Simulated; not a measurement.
## G0W0 on several functionals: KMgH3 (Pm-3m)

How much of the starting functional survives in the G0W0 gap of KMgH3 (Pm-3m)?

Calculated with an electronic-structure code; G0W0 on several functionals, plane waves, PAW.

This is a report of a sequence of runs, with most program output left out.

In doubt: masses and optical values from hybrid runs of this build are listed as unsure (step 4), which bears on the screening that GW takes from such a start.

## 1. The starting structure

The structure is cubic, space group Pm-3m (No. 221). Conventional cell: a = 4.025 Å, b = 4.025 Å, c = 4.025 Å, α = 90.00°, β = 90.00°, γ = 90.00°. Nearest to K lie 12 H at 2.85 Å. Nearest to Mg lie 6 H at 2.01 Å. Nearest to H lie 2 Mg at 2.01 Å and 8 H at 2.85 Å and 4 K at 2.85 Å. Farther neighbours are not listed.

The cell and positions come from the Crystallography Open Database and are kept as given unless a step says otherwise. The default PAW set here is soft_2. Its files were made with PBE.

## 2. G0W0 on PBE

G0W0 replaces the xc potential by the self-energy, built once from these orbitals. Only a window of levels is corrected, while the sums run over the empty bands that the input names.

This step: G0W0 on PBE, plane waves, PAW.

Input file input.yaml:

```yaml
crystal:
  lattice:
    - [4.025, 0.0, 0.0]
    - [0.0, 4.025, 0.0]
    - [0.0, 0.0, 4.025]
  atoms:
    - { symbol: K, position: [0.0, 0.0, 0.0] }
    - { symbol: Mg, position: [0.5, 0.5, 0.5] }
    - { symbol: H, position: [0.0, 0.5, 0.5] }
    - { symbol: H, position: [0.5, 0.0, 0.5] }
    - { symbol: H, position: [0.5, 0.5, 0.0] }
kpoints:
  mp_grid: { grid: [4, 4, 4] }
hamiltonian:
  xc: pbe
scf:
  occupations: { method: fixed }
gw:
  n_empty_bands: 418
  ecut_chi: 200.0
  qp_bands: [v2, c2]
  qp_kpoints: band_edges
  screening: { model: contour_deformation }
```

Command:

```
$ dft run input.yaml --threads 3 --pin off --max-ram 64512MiB --backend cuda --events-out ev --progress --plain --runs-dir out --devices 1 --max-vram 24GiB  # rebuilt from the run's record
```

Wall time 7.5 s (1 × NVIDIA H100 80GB HBM3 (shared by 3 runs) with 3 threads of AMD EPYC 7R13 (Zen 3), shared host); peak memory 1.4 GiB; 12 s of CPU time.

Numbers from this step:

| Property | Result |
| --- | --- |
| bands summed | 429 |
| RPA ε∞ on this mesh (eigenvalues) | 3.270, 3.270, 3.270 |
| plane waves in the screening matrix | 437 |
| q-points in the mesh | 64 |
| G0W0 gap on the mesh | 4.582 eV |
| k of the valence top | 0, 0, -0.5 |
| k of the conduction bottom | -0.5, -0.5, -0.5 |
| starting gap on the mesh | 2.451 eV |
| Z at the valence top | 0.7700 |
| Z at the conduction bottom | 0.8142 |
| least direct G0W0 gap on the computed points | 6.678 eV |

The gap on the mesh goes from 2.45 eV to 4.58 eV, a correction of +2.13 eV. Between the two edge states, bare exchange in place of the xc potential would open the gap by 7.39 eV, and correlation takes back 5.26 eV.

## 3. G0W0 on r2SCAN

One-shot GW remembers its start. Another functional's orbitals and levels show by how much.

This step: G0W0 on r2SCAN, plane waves, PAW.

input.yaml: that of step 2 with these lines changed.

```diff
@@ -14,3 +14,3 @@
 hamiltonian:
-  xc: pbe
+  xc: r2scan
 scf:
```

Run time: 11 s. Hardware: 1 × NVIDIA H100 80GB HBM3 (shared by 3 runs) with 3 threads; peak memory 1.5 GiB.

Numbers from this step:

- bands summed: 429
- RPA ε∞ on this mesh (eigenvalues): 2.949, 2.949, 2.949
- plane waves in the screening matrix: 437
- q-points in the mesh: 64
- G0W0 gap on the mesh: 5.019 eV
- k of the valence top: 0, 0, -0.5
- k of the conduction bottom: -0.5, -0.5, -0.5
- starting gap on the mesh: 3.110 eV
- Z at the valence top: 0.7876
- Z at the conduction bottom: 0.8290
- least direct G0W0 gap on the computed points: 7.155 eV

Against the run with 4×4×4 mesh, 418 empty bands, screening to 200 eV on PBE, the gap moves by +0.44 eV, while the start moved by +0.66 eV.

## 4. G0W0 on HSE06

This step: G0W0 on HSE06, plane waves, PAW.

input.yaml: that of step 3 with these lines changed.

```diff
@@ -14,3 +14,3 @@
 hamiltonian:
-  xc: r2scan
+  xc: hse06
 scf:
```

Elapsed: 18 s, on 1 × NVIDIA H100 80GB HBM3 (shared by 3 runs) with 3 threads; peak memory 1.5 GiB; 24 s of CPU time.

Numbers from this step:

```yaml
bands_summed: 429
rpa_eps_infinity_on_this_mesh_eigenvalues: 2.824, 2.824, 2.824
plane_waves_in_the_screening_matrix: 437
g0w0_gap_on_the_mesh: 5.206 eV
k_of_the_valence_top: 0, 0, -0.5
k_of_the_conduction_bottom: -0.5, -0.5, -0.5
starting_gap_on_the_mesh: 3.467 eV
least_direct_g0w0_gap_on_the_computed_points: 7.403 eV
```

Against the run with 4×4×4 mesh, 418 empty bands, screening to 200 eV on r2SCAN, the gap moves by +0.19 eV, while the start moved by +0.36 eV.

## 5. Side by side

All on the 4×4×4 mesh with 418 empty bands and screening to 200 eV. Times are wall times on 1 × NVIDIA H100 80GB HBM3 (shared by 3 runs) with 3 threads of AMD EPYC 7R13 (Zen 3), shared host, good to a factor of about two.

```csv
start,starting gap (eV),shift (eV),G0W0 gap (eV),RPA ε∞ (harmonic mean),"Z (valence, conduction)",time
PBE,2.45,+2.13,4.58,3.27,"0.77, 0.81",7.5 s
r2SCAN,3.11,+1.91,5.02,2.95,"0.79, 0.83",11 s
HSE06,3.47,+1.74,5.21,2.82,"0.80, 0.84",18 s
```

How the two edges are built up, in eV (the quasiparticle level is the starting level plus Σx plus Σc less Vxc):

```csv
run,edge,start,Σx,Σc,Vxc,Z,QP
PBE,valence top,3.04,-14.69,1.85,-11.32,0.77,1.52
PBE,conduction bottom,5.49,-5.69,-3.41,-9.71,0.81,6.10
r2SCAN,valence top,2.73,-14.85,1.74,-11.72,0.79,1.34
r2SCAN,conduction bottom,5.84,-5.42,-3.29,-9.23,0.83,6.36
HSE06,valence top,2.35,-14.75,1.57,-11.98,0.80,1.16
HSE06,conduction bottom,5.82,-5.46,-3.25,-9.25,0.84,6.36
```

For a hybrid start, Vxc holds its share of exact exchange.

## 6. Results

```
G0W0@PBE     : 4.58 eV (start 2.45 eV)
G0W0@r2SCAN  : 5.02 eV (start 3.11 eV)
G0W0@HSE06   : 5.21 eV (start 3.47 eV)
known limits : not at the basis limit; coarse k mesh
```

In words: The starting gaps span 1.02 eV and the G0W0 gaps 0.62 eV. Between PBE and HSE06, 0.62 eV of the 1.02 eV survives, 61 %. HSE06 screens less than PBE (ε∞ 2.82 against 3.27). Of the 0.62 eV by which its G0W0 gap is higher, the correlation part gives +0.43 eV, and exchange with the one-particle terms, which follow the orbitals, +0.19 eV. The smallest correction, +1.74 eV, is on HSE06, the start nearest to reproducing itself. Bands and cutoff are finite, so the gap is not at the basis limit. The miss can reach some tenths of an eV and take either sign; the mesh is an error of its own. The 4×4×4 mesh is coarse for this cell (its supercell is 16 Å along the shortest edge). The RPA ε∞ on it, from the PBE start, is 3.27; such meshes misread the long-range screening, most where the gap is narrow. This is the ideal cubic cell; many perovskites, halides above all, are cubic only on average, and local tilts or off-centring can widen the gap.

[Paths, hosts, dates, memory and timing lines, banners, echoed tables and standing remarks are left out of the program output.]

[Logs are printed without paths, hosts, clocks, repeated set-up lines and the standing remarks that a program may print on its own settings, such as how far it seeks lower states.]

[Runs of the session that timed out or met a known fault of the program may be left out.]

[Cells called generated may have been cut or substituted from an entry of the Crystallography Open Database or the Materials Project.]

[Hosts, paths, dates, database ids (printed as entryN), source tags and the programs' standing remarks are cut or masked in the printed files.]
